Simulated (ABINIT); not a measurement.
Two runs on AlP (P6_3mc).

```xyz
4
Lattice="3.8635 0.0000 0.0000 -1.9317 3.3459 0.0000 0.0000 0.0000 6.3414" Properties=species:S:1:pos:R:3 pbc="T T T"
Al    0.0000    2.2306    0.0004
Al    1.9317    1.1153    3.1712
P     0.0000    2.2306    2.3776
P     1.9317    1.1153    5.5483
```

The cell and positions are those that the Materials Project relaxed with its own functionals (PBE, PBE+U or r2SCAN), kept fixed. This is not the form that AlP usually takes at ambient conditions.

The first (ABINIT, G0W0 on LDA, norm-conserving files, 3×3×2 mesh, 55 bands, screening to 87.1 eV, Godby-Needs plasmon pole) moved the gap on the mesh from 2.10 eV to 2.85 eV.

**Question.** What gap does the second give (ABINIT, self-consistent COHSEX on LDA, norm-conserving files, 3×3×2 mesh, 55 bands, screening to 87.1 eV, static, carried to self-consistency)?

3.72 eV, that is +0.87 eV from the first. The static self-energy lacks the factor Z, and iterating it weakens the screening, so it overshoots.

A denser mesh or path gives a starting gap of 1.81 eV: the GW mesh misses a band edge, so its gaps are not the fundamental one.

The 3×3×2 mesh is coarse for this cell, which bears on the long-range parts of exchange and screening.

Measured cost of this study's runs, whether or not they are used above (ABINIT, LDA, AlP, 4 atoms, cutoff 18 Ha), all on 4 MPI ranks of Intel Xeon Platinum 8259CL at 2.50GHz (Skylake/Cascade Lake), shared host:

| run | k-mesh | bands | screening cutoff | frequencies | runs | wall time |
| --- | --- | --- | --- | --- | --- | --- |
| SCF | 6×6×4 | – | – | – | 1 | 11 s |
| states at fixed density | 3×3×2 | 63 | – | – | 1 | 18 s |
| screening | 3×3×2 | 55 | 3.2 Ha | plasmon pole | 1 | 5.3 s |
| G0W0 self-energy | 3×3×2 | 55 | 3.2 Ha | plasmon pole | 1 | 4.2 s |
| self-consistent COHSEX self-energy, one cycle | 3×3×2 | 55 | 3.2 Ha | – | 8 | 15 to 16 s each |
| screening, one cycle | 3×3×2 | 55 | 3.2 Ha | – | 14 | 3.6 to 4.2 s each |

Each time is that of one step. Some steps read the files of earlier runs, which need not all be listed here.

[Paths, hosts, dates, memory and timing lines, banners, echoed tables and standing remarks are left out of the program output.]

[Logs are printed without paths, hosts, clocks, repeated set-up lines and the standing remarks that a program may print on its own settings, such as how far it seeks lower states.]

[Runs of the session that timed out or met a known fault of the program may be left out.]

[Hosts, paths, dates, database ids (printed as entryN), source tags and the programs' standing remarks are cut or masked in the printed files.]

[G0W0 gaps are taken among the corrected bands and points alone; a level outside them can change the order at an edge.]

[Where the unnamed code stands beside ABINIT at settings called matched, ABINIT's density can come from a denser mesh and the files from another edition; pairs whose starting gaps differed by over 0.03 eV were left out, so agreement reads better than it is.]
